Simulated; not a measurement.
# The vacancy V_I in CaI2 (P-3m1) at charge 0, part 3 of 3

Wanted: the geometry of V_I at charge 0 in CaI2 (P-3m1), and the states that it brings. We take a cell of 54 host atoms with 1 I taken out.

Plane-wave PAW DFT, PBEsol and PBEsol with spin-orbit coupling; relaxation and single points of a defect supercell.

So far. Step 3 (Single point on the relaxed structure): Under PBEsol at one point at (¼, ¼, ¼), the highest filled state is spin up, spread over 5 of 53 atoms, and the lowest empty one, 1.02 eV above it, is spin up, spread over 33 of 53 atoms.

### Step 4. Levels and charges at this geometry, PBEsol with spin-orbit coupling

Level of this step: plane-wave PAW DFT, PBEsol with spin-orbit coupling; single point of a supercell; PAW set soft_1.

Spin–orbit coupling can split band edges and defect states; the structure is kept. This run also reports how far each state near the gap is spread.

File q0_M1.soc/input.yaml:

```yaml
crystal:
  lattice:
    - [13.27952915, 8.0e-08, 0.0]
    - [-6.63976465, 11.50040955, 0.0]
    - [0.0, 0.0, 14.28858434]
  atoms:
    - { symbol: Ca, position: [0.000159, 0.000143, -0.0001] }
    - { symbol: I, position: [0.111389, 0.222432, 0.122846] }
    - { symbol: I, position: [0.227106, 0.115303, 0.376447] }
    - { symbol: Ca, position: [0.000335, 0.000394, 0.497289] }
    - { symbol: I, position: [0.113501, 0.22339, 0.619278] }
    - { symbol: I, position: [0.222599, 0.111036, 0.87684] }
    - { symbol: Ca, position: [8.7e-05, 0.333058, -0.000837] }
    - { symbol: I, position: [0.111027, 0.5546, 0.123424] }
    - { symbol: I, position: [0.226717, 0.445185, 0.37671] }
    - { symbol: Ca, position: [0.000269, 0.33362, 0.497849] }
    - { symbol: I, position: [0.110886, 0.554548, 0.622444] }
    - { symbol: I, position: [0.223065, 0.444585, 0.876887] }
    - { symbol: Ca, position: [0.000109, 0.666405, 0.000903] }
    - { symbol: I, position: [0.11128, 0.88921, 0.123443] }
    - { symbol: I, position: [0.222393, 0.777675, 0.376947] }
    - { symbol: Ca, position: [0.00046, 0.667223, 0.500428] }
    - { symbol: I, position: [0.110678, 0.890075, 0.622269] }
    - { symbol: I, position: [0.222168, 0.777445, 0.877463] }
    - { symbol: Ca, position: [0.333561, 2.6e-05, 0.00013] }
    - { symbol: I, position: [0.445157, 0.222427, 0.123456] }
    - { symbol: I, position: [0.555569, 0.11518, 0.377276] }
    - { symbol: Ca, position: [0.333333, -4.4e-05, 0.500004] }
    - { symbol: I, position: [0.443264, 0.219844, 0.62624], spin: 0.043, spin_axis: [0, 0, 1] }
    - { symbol: I, position: [0.555696, 0.111082, 0.876898] }
    - { symbol: Ca, position: [0.333957, 0.333198, 1.0e-06] }
    - { symbol: I, position: [0.445353, 0.555241, 0.123233] }
    - { symbol: Ca, position: [0.341687, 0.337651, 0.501412], spin: 0.265, spin_axis: [0, 0, 1] }
    - { symbol: I, position: [0.443989, 0.557161, 0.626241], spin: 0.044, spin_axis: [0, 0, 1] }
    - { symbol: I, position: [0.555861, 0.444215, 0.876403] }
    - { symbol: Ca, position: [0.333431, 0.666351, 0.00051] }
    - { symbol: I, position: [0.444377, 0.888862, 0.123594] }
    - { symbol: I, position: [0.555304, 0.774139, 0.376881] }
    - { symbol: Ca, position: [0.3336, 0.666603, 0.500363] }
    - { symbol: I, position: [0.445356, 0.889269, 0.622524] }
    - { symbol: I, position: [0.555354, 0.777833, 0.877037] }
    - { symbol: Ca, position: [0.666645, 0.00011, 0.000419] }
    - { symbol: I, position: [0.77835, 0.222532, 0.12314] }
    - { symbol: I, position: [0.888575, 0.111356, 0.374592] }
    - { symbol: Ca, position: [0.666752, 8.8e-05, 0.498471] }
    - { symbol: I, position: [0.777489, 0.223558, 0.62007] }
    - { symbol: I, position: [0.888566, 0.110576, 0.876519] }
    - { symbol: Ca, position: [0.667108, 0.333356, -0.000201] }
    - { symbol: I, position: [0.777106, 0.555219, 0.123435] }
    - { symbol: I, position: [0.885414, 0.445356, 0.37709] }
    - { symbol: Ca, position: [0.663348, 0.337739, 0.501963], spin: 0.265, spin_axis: [0, 0, 1] }
    - { symbol: I, position: [0.780685, 0.55777, 0.626512], spin: 0.044, spin_axis: [0, 0, 1] }
    - { symbol: I, position: [0.889192, 0.444989, 0.87676] }
    - { symbol: Ca, position: [0.666967, 0.666724, -0.000721] }
    - { symbol: I, position: [0.777976, 0.888677, 0.122978] }
    - { symbol: I, position: [0.88557, 0.773727, 0.376436] }
    - { symbol: Ca, position: [0.663337, 0.659498, 0.501253], spin: 0.265, spin_axis: [0, 0, 1] }
    - { symbol: I, position: [0.777472, 0.887258, 0.619591] }
    - { symbol: I, position: [0.889596, 0.777529, 0.876941] }
  host:
    repeats: [3, 3, 2]
    atoms:
      - { symbol: Ca, position: [0.0, 0.0, 0.0] }
      - { symbol: I, position: [0.333333, 0.666667, 0.24712] }
      - { symbol: I, position: [0.666667, 0.333333, 0.75288] }
basis:
  ecutwfc: 420
  xc_grid: 2
hamiltonian:
  xc: pbesol
  pseudopotentials: { kind: paw_fr, paw: { folder: soft_1 }, xc_functional: pbe }
kpoints:
  mp_grid: { grid: [1, 1, 1], shift: [0.25, 0.25, 0.25] }
magnetization:
  noncollinear: true
  spin_orbit: true
scf:
  occupations: { method: fixed }
  max_iter: 60
output:
  forces: true
  charged_corrections:
    epsilon: [3.92, 3.92, 3.49]
    static_epsilon: [6.75, 6.75, 4.08]
    defect_position: [0.555556, 0.444444, 0.37644]
  eigenvalues: true
  eigenstates: { localisation: true }
  populations: true
  write_density: true
  write_potential: true
  volumetric_format: npy
checkpoint:
  write: "../q0_M1.soc.run"
  compress: false
  write_wavefunctions: false
  write_every: 100000
```

Command:

```bash
> dft run input.yaml --threads 5 --pin off --max-ram 65945MiB --backend cuda --events-out ev --progress --plain --runs-dir out
```

Numbers of over 12 decimals in the logs are rounded to 6 here.

The log of the run:

```text
[...]
the 1×1×1 k-point mesh is summed at [0.25, 0.25, 0.25], [0.75, 0.75, 0.75]: the typed shift and that of its reverses -k, which spinors need beside moments or a U
[...]
GPU FFT provider: cuFFT
GPU libraries: cuBLAS 13.8.2, cuFFT 12.4.0, cuSOLVER 12.3.4
Crystal: 53 atoms, lattice volume = 2182.153 Å³
Basis set: ecut = 420 eV, 42707 PW (Γ), exchange–correlation on 180×180×192 points (8 copies of the dense FFT grid, shifted against one another)
Bands: 930, of which v1, the nominal top of the filled ones, is band 775 counted from 1 (774 counted from 0)
Symmetry: 1 space group operations
[...]
k-points: 2
Projection manifold: j_resolved (fully-relativistic pseudo-atomic orbitals)
[...]
Starting moments: Σ|m| = 0.926 μB on 6 of 53 sites
[...]
GPU buffer pool allocated for 777600 grid points (all kernels)
[...]
[... 3 atoms left out ...]
  atom  32  I      0.01119901     0.00477601    -0.02900357
  [... 11 atoms left out ...]
  atom  44  I      0.00397253    -0.01031201    -0.03118198
  atom  45  Ca    -0.03362084     0.01424450    -0.01910894
  [... 4 atoms left out ...]
  atom  50  I     -0.01045118     0.01158106    -0.01482519
  atom  51  Ca     0.00540335    -0.04345110    -0.04028771
  [... 2 atoms left out ...]
  max |Σ_I F_I| component: 9.34e-6 eV/Å
--- Band table (eV) ---
[...]
--- Löwdin populations: 53 sites ---
  site symbol       q [e]
     0     Ca      8.4819
     1      I     17.5961
     2      I     17.6037
  [... 5 atoms left out ...]
     8      I     17.6021
  [... 11 atoms left out ...]
    20      I     17.6027
  [... 5 atoms left out ...]
    26     Ca      8.5594
    27      I     17.5974
  [... 3 atoms left out ...]
    31      I     17.6021
  [... 11 atoms left out ...]
    43      I     17.6023
    44     Ca      8.5655
  [... 4 atoms left out ...]
    49      I     17.6035
    50     Ca      8.5597
  [... 2 atoms left out ...]
  spilling = 0.007963 (of n_electrons = 775.000000)
[key lines of the parts left out:]
SCF converged after 13 iterations
Magnetization: |M| = 0.9984 μB,  M = (+0.1049, -0.0810, +0.9896) μB
Free energy (F): -292609.942087 eV
Fermi energy:    6.497566 eV
```

Wall time 38 s (1 × NVIDIA H100 80GB HBM3 with 5 threads of AMD EPYC 7R13 (Zen 3), shared host); peak memory 12 GiB.

Under PBEsol with spin-orbit coupling at one point at (¼, ¼, ¼) the largest force component on this structure is 0.07 eV/Å.

Under PBEsol with spin-orbit coupling at one point at (¼, ¼, ¼), the highest filled state is spread over 5 of 53 atoms, and the lowest empty one, 1.02 eV above it, is spread over 31 of 53 atoms.

Valence density in the ab plane at fractional z = 0.376, through the centre, with atoms of I within 0.45 Å of it. It is the smooth field of the valence electrons, not physical close to the nuclei.

Ten steps, logarithmic in the rise over the least value, from '0' (0 e/Å³) to '9' (13 e/Å³), each cell a mean:
```
0000011000000000011000000000011100000
0000000000110000000000000000000000000
1000000112221100000012222100000012222
1000002345532100001245542100001235543
1000124799742100013689853100013589853
1001237998531000136999732100135899742
0001246764210001235775321001235776421
0001223321100001223332100001123332100
0000111100000000111110000000011110000
0000000000110000000000000000000000011
1000000112222100000000000000000012222
1000001346532100000000000000001245543
1000124799742100000000000000013689853
1000236999631000000000000000135899742
0001235764310000000000000001234675321
0001223321100000000000000001123322100
0000111100000000000000000000011100000
0000000000111000000000111000000000011
1000000112222100000112222100000012222
2100002356542100001346543100001235543
1000124799742100124799853100013589863
1001236998531000136999632000124899742
0001235664210001235664310000234676321
0001123321100001123321100000123332100
```
Columns run along a (13.3 Å), rows up along b (13.3 Å). Atoms in or near the plane, at fractional coordinates: I at (0.23, 0.12), I at (0.23, 0.45), I at (0.22, 0.78), I at (0.56, 0.12), I at (0.56, 0.77), I at (0.89, 0.11), I at (0.89, 0.45), I at (0.89, 0.77).

From the caveats of place-levels on the PBEsol with spin-orbit coupling run of this state at one point at (¼, ¼, ¼), each cut to its opening words:

- charge 0 (1 μB): its displacements don't fall off away from the defect: farther atoms stand 0.012 Å off the host's places

### Step 5. Outcome

| Item | Value |
| --- | --- |
| charge | 0 |
| energy gained in the first finished relaxation of this state as set up | 0.24 eV, from the randomly displaced start |
| largest displacement from the ideal sites (PBEsol) | 0.10 Å |
| atoms nearest to the centre (PBEsol) | Ca 3.04, Ca 3.05, Ca 3.05, I 4.37, I 4.37, I 4.37, I 4.37, I 4.38, I 4.38, I 4.40, I 4.41, I 4.41, I 4.42, I 4.42 Å |
| highest filled state at the first k-point (PBEsol, one point at (¼, ¼, ¼)) | spin up, spread over 5 of 53 atoms |
| lowest empty state at the first k-point (PBEsol, one point at (¼, ¼, ¼)) | 1.02 eV above it, spin up, spread over 33 of 53 atoms |
| largest moment in an atom's sphere (PBEsol, one point at (¼, ¼, ¼)) | 0.07 μB on Ca45, 3.0 Å from the centre; 2 others come within a tenth of that |
| largest contact hyperfine coupling (PBEsol, one point at (¼, ¼, ¼)) | 56 MHz (127I, I46) |
| highest filled state at the first k-point (PBEsol with spin-orbit coupling, one point at (¼, ¼, ¼)) | spread over 5 of 53 atoms |
| lowest empty state at the first k-point (PBEsol with spin-orbit coupling, one point at (¼, ¼, ¼)) | 1.02 eV above it, spread over 31 of 53 atoms |

**Reading.** At charge 0 the cell relaxes by 0.24 eV from its start (a figure that depends in part on that start) in its first finished relaxation; after the last one (PBEsol) atoms stand up to 0.10 Å from the ideal sites; at the first k-point (PBEsol, one point at (¼, ¼, ¼)) the highest filled state is spread over 5 of 53 atoms and the lowest empty one lies 1.02 eV above it. place-levels (PBEsol with spin-orbit coupling) holds charge 0 at 1 μB, and puts (+1/0) at 2.28 eV and (0/−1) at 3.27 eV (with band filling) above the valence top, with a gap of 3.20 eV. The energy fell by 0.239 eV from the randomly displaced start; against the sites as typed, Ca45 ends farthest off, by 0.10 Å, once the mean shift is taken out. What this leaves open (PBEsol results): one k-point off the zone centre stands for the whole zone; PBEsol makes the gap too small and tends to spread out bound carriers; spin–orbit coupling, which can matter with heavy atoms, is left out.

[Logs are printed without paths, hosts, clocks, repeated set-up lines and the standing remarks that a program may print on its own settings, such as how far it seeks lower states.]

[Hosts, paths, dates, database ids (printed as entryN), source tags and the programs' standing remarks are cut or masked in the printed files.]

[A defect's name tells the site on which it was built; relaxed atoms can leave that site.]

[For some hosts the program warned that the k-mesh of the response run may be too coarse for force constants and the static dielectric constant; such warnings are not shown here.]
